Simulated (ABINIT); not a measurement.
BaTiO3 (P4mm), treated twice.

```
Ba Ti O
1.0
     3.99048    0.00000    0.00000
     0.00000    3.99048    0.00000
     0.00000    0.00000    4.02303
Ba Ti O
1 1 3
Direct
  0.00000 0.00000 0.00000
  0.50000 0.50000 0.52200
  0.50000 0.50000 0.97900
  0.50000 0.00000 0.48800
  0.00000 0.50000 0.48800
```

The cell and positions come from the Crystallography Open Database and are kept as given unless a step says otherwise. Spin-orbit coupling is left out unless a run names it.

The first (ABINIT, G0W0 on PBE, norm-conserving files, 4×4×4 mesh, 56 bands, screening to 87.1 eV, Godby-Needs plasmon pole) moved the gap on the mesh from 1.85 eV to 3.43 eV.

**Question.** What gap does the second give (ABINIT, QSGW on PBE, norm-conserving files, 4×4×4 mesh, 56 bands, screening to 87.1 eV, Godby-Needs plasmon pole, carried to self-consistency)?

3.52 eV, that is +0.08 eV from the first. Updating levels and orbitals weakens the screening, and without vertex terms the gap overshoots.

The 4×4×4 mesh is coarse for this cell, which bears on the long-range parts of exchange and screening.

In the updated screening the q = 0 part is built from Kohn-Sham bands under a rigid shift, the other q from the quasiparticle levels.

Wall times in the study that this comes from, which may hold more runs than are used here (ABINIT, PBE, BaTiO3, 5 atoms, cutoff 38 Ha), all on 4 MPI ranks of Intel Xeon 6975P-C (Granite Rapids), shared host:

| run | k-mesh | bands | screening cutoff | frequencies | runs | wall time |
| --- | --- | --- | --- | --- | --- | --- |
| SCF | 6×6×6 | – | – | – | 1 | 52 s |
| states at fixed density | 4×4×4 | 60 | – | – | 1 | 26 s |
| screening | 4×4×4 | 56 | 3.2 Ha | plasmon pole | 1 | 39 s |
| G0W0 self-energy | 4×4×4 | 56 | 3.2 Ha | plasmon pole | 1 | 5.4 s |
| QSGW self-energy, one cycle | 4×4×4 | 56 | 3.2 Ha | plasmon pole | 11 | 2.8 to 2.9 min each |
| screening, one cycle | 4×4×4 | 56 | 3.2 Ha | plasmon pole | 20 | 8.6 to 31 s each |

Each time is that of one step. Some steps read the files of earlier runs, which need not all be listed here.

[Paths, hosts, dates, memory and timing lines, banners, echoed tables and standing remarks are left out of the program output.]

[Logs are printed without paths, hosts, clocks, repeated set-up lines and the standing remarks that a program may print on its own settings, such as how far it seeks lower states.]

[Runs of the session that timed out or met a known fault of the program may be left out.]

[Hosts, paths, dates, database ids (printed as entryN), source tags and the programs' standing remarks are cut or masked in the printed files.]

[G0W0 gaps are taken among the corrected bands and points alone; a level outside them can change the order at an edge.]

[Where the unnamed code stands beside ABINIT at settings called matched, ABINIT's density can come from a denser mesh and the files from another edition; pairs whose starting gaps differed by over 0.03 eV were left out, so agreement reads better than it is.]
